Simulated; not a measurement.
# Collinear magnetic orders of ZrFe2

Aim: find out whether ZrFe2 carries moments, and which collinear order costs least.

Method: PBEsol; plane-wave spin-polarised DFT, collinear, default PAW files, self-consistent single point.

This is a report of a sequence of runs, with most program output left out.

In doubt: warnings of the run leave room for a lower electronic state (step 3), so energies may not be the lowest and differences between runs may mislead.

### 1. The structure

It takes space group Fd-3m (No. 227, cubic). The conventional cell has a = 7.087 Å, b = 7.087 Å, c = 7.087 Å, α = 90.00°, β = 90.00°, γ = 90.00°. Nearest to Zr lie 12 Fe at 2.94 Å and 4 Zr at 3.07 Å. Nearest to Fe lie 6 Fe at 2.51 Å and 6 Zr at 2.94 Å. Farther neighbours are not listed.

### 2. Start 1: ferro ++++

A self-consistent run from these starting moments shows which magnetic state they lead to.

All moments start parallel, the simplest order.

input.yaml

```yaml
crystal:
  lattice:
    - [0.0, 3.5435, 3.5435]
    - [3.5435, 0.0, 3.5435]
    - [3.5435, 3.5435, 0.0]
  atoms:
    - { symbol: Zr, position: [0.0, 0.0, 0.0] }
    - { symbol: Zr, position: [0.25, 0.25, 0.25] }
    - { symbol: Fe, position: [0.625, 0.625, 0.625], spin: 2.8 }
    - { symbol: Fe, position: [0.125, 0.625, 0.625], spin: 2.8 }
    - { symbol: Fe, position: [0.625, 0.625, 0.125], spin: 2.8 }
    - { symbol: Fe, position: [0.625, 0.125, 0.625], spin: 2.8 }
magnetization:
  spin_polarized: true
kpoints:
  mp_grid: { grid: [12, 12, 12] }
hamiltonian:
  xc: pbesol
scf:
  occupations: { method: fermi_dirac, width: 0.05 }
  lower_state_search: "off"
checkpoint:
  write: ground.run
  compress: false
  write_wavefunctions: false
  write_every: 100000
output:
  write_density: true
  write_potential: true
  elf: true
  volumetric_format: npy
```

The run is started by

```
$ dft run input.yaml --threads 4 --pin off --max-ram 15360MiB --backend cpu --events-out ev --progress --plain --runs-dir out
```

Elapsed: 23 s, on 4 threads of Arm Neoverse V1, shared host; peak memory 0.81 GiB.

Site moment by atom:

```csv
atom,site moment (μB)
Zr1,-0.41
Zr2,-0.41
Fe3,1.93
Fe4,1.93
Fe5,1.93
Fe6,1.93
```

The run ends ferrimagnetic, with moments up to 1.93 μB.

Spin density in the ac plane of a cell with a along [110], b along [-110] and c along [001] of the cube at fractional y = 0.000, with atoms of Zr and Fe within 0.2 Å of it.

Ten even steps from '_' (-0.1 e/Å³) to '@' (3.9 e/Å³), each cell a mean:
```
________________________________________________________
________________________________________________________
________________________________________________________
________________________________________________________
________________________________________________________
________________________________________________________
________________________________________________________
________________________________________________________
________________________________________________________
________________________________________________________
________________________________________________________
________________________________________________________
________________________________________________________
________________________________________________________
______..____________..____________..____________..______
____::++==..______::++--________::++==..______::++--____
____--@@**..______--@@**..______--@@**..______--@@**..__
____..==--________..==--________..==--________..==--____
________________________________________________________
```
Columns run along a (10.0 Å), rows up along c (7.1 Å), edges of the conventional cell, whose origin can differ from the input's. Atoms in or near the plane, at fractional coordinates: Zr at (0.00, 0.50), Zr at (0.50, 0.50), Zr at (0.25, 0.75), Zr at (0.75, 0.75), Fe at (0.13, 0.13), Fe at (0.62, 0.13), Fe at (0.38, 0.12), Fe at (0.87, 0.12).

Valence density in the ac plane of a cell with a along [110], b along [-110] and c along [001] of the cube at fractional y = 0.000, with atoms of Zr and Fe within 0.2 Å of it. It is the smooth field of the valence electrons, not physical close to the nuclei.

Ten steps, logarithmic in the rise over the least value, from '0' (0 e/Å³) to '9' (28 e/Å³), each cell a mean:
```
0000000000000000000000000000
0000001100000000000011000000
0000023431000000000234310000
0000145553000000001455530000
0000255553000000002555530000
0000145553000000001455530000
1100024431000111000244310001
4310001100002443100011000024
5530000000014555300000000145
5530000000025555300000000255
5420000000014554200000000145
3210000000001332100000000013
0000000000000000000000000000
0001100000100000011000001000
0134420013442001344200134420
0268841126884102688411268841
1379951137995113799511379951
1268741026874112687410268741
0123310002331001233100023310
```
Columns run along a (10.0 Å), rows up along c (7.1 Å), edges of the conventional cell, whose origin can differ from the input's. Atoms in or near the plane, at fractional coordinates: Zr at (0.00, 0.50), Zr at (0.50, 0.50), Zr at (0.25, 0.75), Zr at (0.75, 0.75), Fe at (0.13, 0.13), Fe at (0.62, 0.13), Fe at (0.38, 0.12), Fe at (0.87, 0.12).

ELF in the ac plane of a cell with a along [110], b along [-110] and c along [001] of the cube at fractional y = 0.000, with atoms of Zr and Fe within 0.2 Å of it. It is the smooth field of the valence electrons, not physical close to the nuclei.

Ten even steps from '_' (0.14) to '@' (0.82), each cell a mean:
```
----::......::::......::--------::......::::......::----
::--==--::__........--==--::::--==--::__........--==--::
::--==::__--**##++....----::::--==::__--**##++....----::
--====..::##%%##%%++..--==----====..::##%%##%%++..--==--
====--..--%%==..##**..::========--..--%%==..##**..::====
..::::__::%%####@@++__..::....::::__::%%####@@++__..::..
::..______==####++..______::::..______==####++..______::
%%**::______....________++%%%%**::______....________++%%
++%%++__..--::::::::__::%%##++%%++__..--::::::::__::%%##
..%%**..::==========..--%%==..%%**..::==========..--%%==
%%%%==__--==--------..::##%%%%%%==__--==--------..::##%%
**==....==--::::--==--..::++**==....==--::::--==--..::++
..__..--==----::--==--::......__..--==----::--==--::....
::::......::--==--::......::::::......::--==--::......::
--....::::..::--....::::..::--....::::..::--....::::..::
::..==##**::..::..==##**::..::..==##**::..::..==##**::..
....**@@%%--......**@@%%--......**@@%%--......**@@%%--..
::..==**++::..::..==**++::..::..==**++::..::..==**++::..
--........__::--..........----........__::--..........--
```
Columns run along a (10.0 Å), rows up along c (7.1 Å), edges of the conventional cell, whose origin can differ from the input's. Atoms in or near the plane, at fractional coordinates: Zr at (0.00, 0.50), Zr at (0.50, 0.50), Zr at (0.25, 0.75), Zr at (0.75, 0.75), Fe at (0.13, 0.13), Fe at (0.62, 0.13), Fe at (0.38, 0.12), Fe at (0.87, 0.12).

### 3. Start 2: antiferro ++−−

Opposed moments come next; the k mesh has the same density, so that energies compare.

input.yaml, the sections that differ from step 2:

```yaml
crystal:
  lattice:
    - [0.0, 3.5435, 3.5435]
    - [3.5435, 0.0, 3.5435]
    - [3.5435, 3.5435, 0.0]
  atoms:
    - { symbol: Zr, position: [0.0, 0.0, 0.0] }
    - { symbol: Zr, position: [0.25, 0.25, 0.25] }
    - { symbol: Fe, position: [0.625, 0.625, 0.625], spin: 2.8 }
    - { symbol: Fe, position: [0.125, 0.625, 0.625], spin: 2.8 }
    - { symbol: Fe, position: [0.625, 0.625, 0.125], spin: -2.8 }
    - { symbol: Fe, position: [0.625, 0.125, 0.625], spin: -2.8 }
# magnetization, kpoints, hamiltonian, scf, checkpoint: as in step 2
# output: removed
```

Wall time 2.2 min (4 threads); peak memory 1.9 GiB.

Site moment by atom:

| atom | site moment (μB) |
| --- | --- |
| Zr1 | 0.00 |
| Zr2 | 0.00 |
| Fe3 | 1.16 |
| Fe4 | 1.16 |
| Fe5 | -1.16 |
| Fe6 | -1.16 |

The run ends antiferromagnetic, with moments up to 1.16 μB, 105 meV an atom above the first run in free energy.

### 4. Start 3: antiferro q=(0,1/2,1/2) +−+−+−+−

Wavevectors q are in fractions of the reciprocal vectors of the first cell as typed.

This order needs a doubled cell of 12 atoms.

input.yaml, the sections that differ from step 3:

```yaml
crystal:
  lattice:
    - [0.0, 3.5435, 3.5435]
    - [7.087, 0.0, 7.087]
    - [7.087, 3.5435, 3.5435]
  atoms:
    - { symbol: Zr, position: [0.0, 0.0, 0.0] }
    - { symbol: Zr, position: [0.0, 0.5, 0.0] }
    - { symbol: Zr, position: [0.25, 0.0, 0.25] }
    - { symbol: Zr, position: [0.25, 0.5, 0.25] }
    - { symbol: Fe, position: [0.625, 0.0, 0.625], spin: 2.8 }
    - { symbol: Fe, position: [0.625, 0.5, 0.625], spin: -2.8 }
    - { symbol: Fe, position: [0.125, 0.0, 0.625], spin: 2.8 }
    - { symbol: Fe, position: [0.125, 0.5, 0.625], spin: -2.8 }
    - { symbol: Fe, position: [0.625, 0.25, 0.125], spin: 2.8 }
    - { symbol: Fe, position: [0.625, 0.75, 0.125], spin: -2.8 }
    - { symbol: Fe, position: [0.625, 0.75, 0.625], spin: 2.8 }
    - { symbol: Fe, position: [0.625, 0.25, 0.625], spin: -2.8 }
kpoints:
  mp_grid: { grid: [12, 6, 12] }
# magnetization, hamiltonian, scf, checkpoint: as in step 3
```

Wall time 2 min (4 threads); peak memory 2.4 GiB; 7.9 min of CPU time.

Site moment by atom:

```
atom  site moment (μB)
 Zr1              0.08
 Zr2             -0.08
 Zr3              0.00
 Zr4              0.00
 Fe5              1.56
 Fe6             -1.56
 Fe7              1.56
 Fe8             -1.56
 Fe9              1.56
Fe10             -1.56
Fe11              1.56
Fe12             -1.56
```

The run ends antiferromagnetic, with moments up to 1.56 μB, 79.8 meV an atom above the first run in free energy.

### 5. Start 4: antiferro q=(0,1/2,1/2) +−−++−−+

This order needs a doubled cell of 12 atoms.

input.yaml, the sections that differ from step 4:

```yaml
crystal:
  lattice:
    - [0.0, 3.5435, 3.5435]
    - [7.087, 0.0, 7.087]
    - [7.087, 3.5435, 3.5435]
  atoms:
    - { symbol: Zr, position: [0.0, 0.0, 0.0] }
    - { symbol: Zr, position: [0.0, 0.5, 0.0] }
    - { symbol: Zr, position: [0.25, 0.0, 0.25] }
    - { symbol: Zr, position: [0.25, 0.5, 0.25] }
    - { symbol: Fe, position: [0.625, 0.0, 0.625], spin: 2.8 }
    - { symbol: Fe, position: [0.625, 0.5, 0.625], spin: -2.8 }
    - { symbol: Fe, position: [0.125, 0.0, 0.625], spin: -2.8 }
    - { symbol: Fe, position: [0.125, 0.5, 0.625], spin: 2.8 }
    - { symbol: Fe, position: [0.625, 0.25, 0.125], spin: 2.8 }
    - { symbol: Fe, position: [0.625, 0.75, 0.125], spin: -2.8 }
    - { symbol: Fe, position: [0.625, 0.75, 0.625], spin: -2.8 }
    - { symbol: Fe, position: [0.625, 0.25, 0.625], spin: 2.8 }
# magnetization, kpoints, hamiltonian, scf, checkpoint: as in step 4
```

Run time: 2.5 min. Hardware: 4 threads; peak memory 2.4 GiB; 10 min of CPU time.

The run ends antiferromagnetic, with moments up to 1.21 μB, 122 meV an atom above the first run in free energy.

### 6. Run 5 (antiferro q=(0,1/2,1/2) +−+−+−−+)

The cell is doubled to 12 atoms to hold this order.

input.yaml, as its differences from that of step 5:

```diff
@@ -12,4 +12,4 @@
     - { symbol: Fe, position: [0.625, 0.5, 0.625], spin: -2.8 }
-    - { symbol: Fe, position: [0.125, 0.0, 0.625], spin: -2.8 }
-    - { symbol: Fe, position: [0.125, 0.5, 0.625], spin: 2.8 }
+    - { symbol: Fe, position: [0.125, 0.0, 0.625], spin: 2.8 }
+    - { symbol: Fe, position: [0.125, 0.5, 0.625], spin: -2.8 }
     - { symbol: Fe, position: [0.625, 0.25, 0.125], spin: 2.8 }
```

The job ended after 4.3 min (4 threads; peak memory 3.7 GiB).

The run ends antiferromagnetic, with moments up to 1.59 μB, 98.3 meV an atom above the first run in free energy.

### 7. Run 6 (antiferro q=(0,0,1/2) +−+−+−−+)

This order needs a doubled cell of 12 atoms.

This run holds the same structure in another cell (b 10.023 → 5.011 Å, c 8.680 → 10.023 Å, α 30.0 → 60.0°, β 54.7 → 60.0°).

input.yaml, the sections that differ from step 6:

```yaml
crystal:
  lattice:
    - [0.0, 3.5435, 3.5435]
    - [3.5435, 0.0, 3.5435]
    - [7.087, 7.087, 0.0]
  atoms:
    - { symbol: Zr, position: [0.0, 0.0, 0.0] }
    - { symbol: Zr, position: [0.0, 0.0, 0.5] }
    - { symbol: Zr, position: [0.25, 0.25, 0.125] }
    - { symbol: Zr, position: [0.25, 0.25, 0.625] }
    - { symbol: Fe, position: [0.625, 0.625, 0.3125], spin: 2.8 }
    - { symbol: Fe, position: [0.625, 0.625, 0.8125], spin: -2.8 }
    - { symbol: Fe, position: [0.125, 0.625, 0.3125], spin: 2.8 }
    - { symbol: Fe, position: [0.125, 0.625, 0.8125], spin: -2.8 }
    - { symbol: Fe, position: [0.625, 0.625, 0.0625], spin: 2.8 }
    - { symbol: Fe, position: [0.625, 0.625, 0.5625], spin: -2.8 }
    - { symbol: Fe, position: [0.625, 0.125, 0.3125], spin: -2.8 }
    - { symbol: Fe, position: [0.625, 0.125, 0.8125], spin: 2.8 }
kpoints:
  mp_grid: { grid: [12, 12, 6] }
# magnetization, hamiltonian, scf, checkpoint: as in step 6
```

It took 9.4 min on 4 threads; peak memory 5 GiB.

Residual by cycle:

cycle, log10 residual and a bar from the least value:
```
        1        1.1 ##############################
        5       -0.7 ###################
        9       -2.0 ###########
       13       -1.9 ############
       17        0.5 ##########################
       21       -0.6 ###################
       25       -0.9 ##################
       29       -0.7 ###################
       33       -0.8 ##################
       37       -1.2 ################
       41       -1.8 #############
       45       -3.9
```

The run was cut off at its time limit.

After 45 cycles the residual stands at 1.4e-4.

The program's message: “Error: SIGTERM received: cancelled by the caller after 45 completed SCF iterations”

### 8. The states side by side

Lowest of the starts tried; no proof of the ground state. Ranking, by row:

```csv
typed order,final state,order kept,energy over the lowest (meV an atom),energy (meV a magnetic atom),largest moment (μB),net moment (μB a cell),atoms
ferro ++++,ferrimagnetic,yes,0,0,1.928,6.29,6
"antiferro q=(0,1/2,1/2) +-+-+-+-",antiferromagnetic,yes,79.77,119.7,1.56,0,12
"antiferro q=(0,1/2,1/2) +-+-+--+",antiferromagnetic,yes,98.28,147.4,1.587,0,12
antiferro ++--,antiferromagnetic,yes,105.2,157.8,1.162,0,6
"antiferro q=(0,1/2,1/2) +--++--+",antiferromagnetic,yes,121.9,182.8,1.209,0,12
```

### 9. Results

| Quantity | Value |
| --- | --- |
| lowest state found | ferrimagnetic (typed ferro ++++) |
| largest site moment in that state | 1.93 μB |
| net moment a cell in that state | 6.29 μB |
| next state | antiferromagnetic, 120 meV a magnetic atom higher |

In words: Of the runs that finished, the ferrimagnetic state from the start «ferro ++++» lies lowest, with moments up to 1.93 μB, 120 meV a magnetic atom below the next, an antiferromagnetic state. Not in the ranking, since the run did not finish: «antiferro q=(0,0,1/2) +−+−+−−+».

Caveats: Only free energies at a smearing of 0.05 eV are compared; with states at the Fermi level the differences shift at zero width. Only 5 distinct end states were reached, which is no proof of the ground state: further patterns and wavevectors are not in the ranking. The cell is a database entry; whether it is the phase that this substance takes at low temperature was not checked, so the results belong to this structure alone. The program's own search for lower states was off in the run that this rests on.

[Logs and program files are shortened in this print: banners, set-up blocks, solver, clock and traceback lines can be left out without a mark of their own.]

[Logs are printed without paths, hosts, clocks, repeated set-up lines and the standing remarks that a program may print on its own settings, such as how far it seeks lower states.]

[Hosts, paths, dates, database ids (printed as entryN), source tags and the programs' standing remarks are cut or masked in the printed files.]

[Where a cell is said to come from a database of computed structures, the database is the Materials Project.]
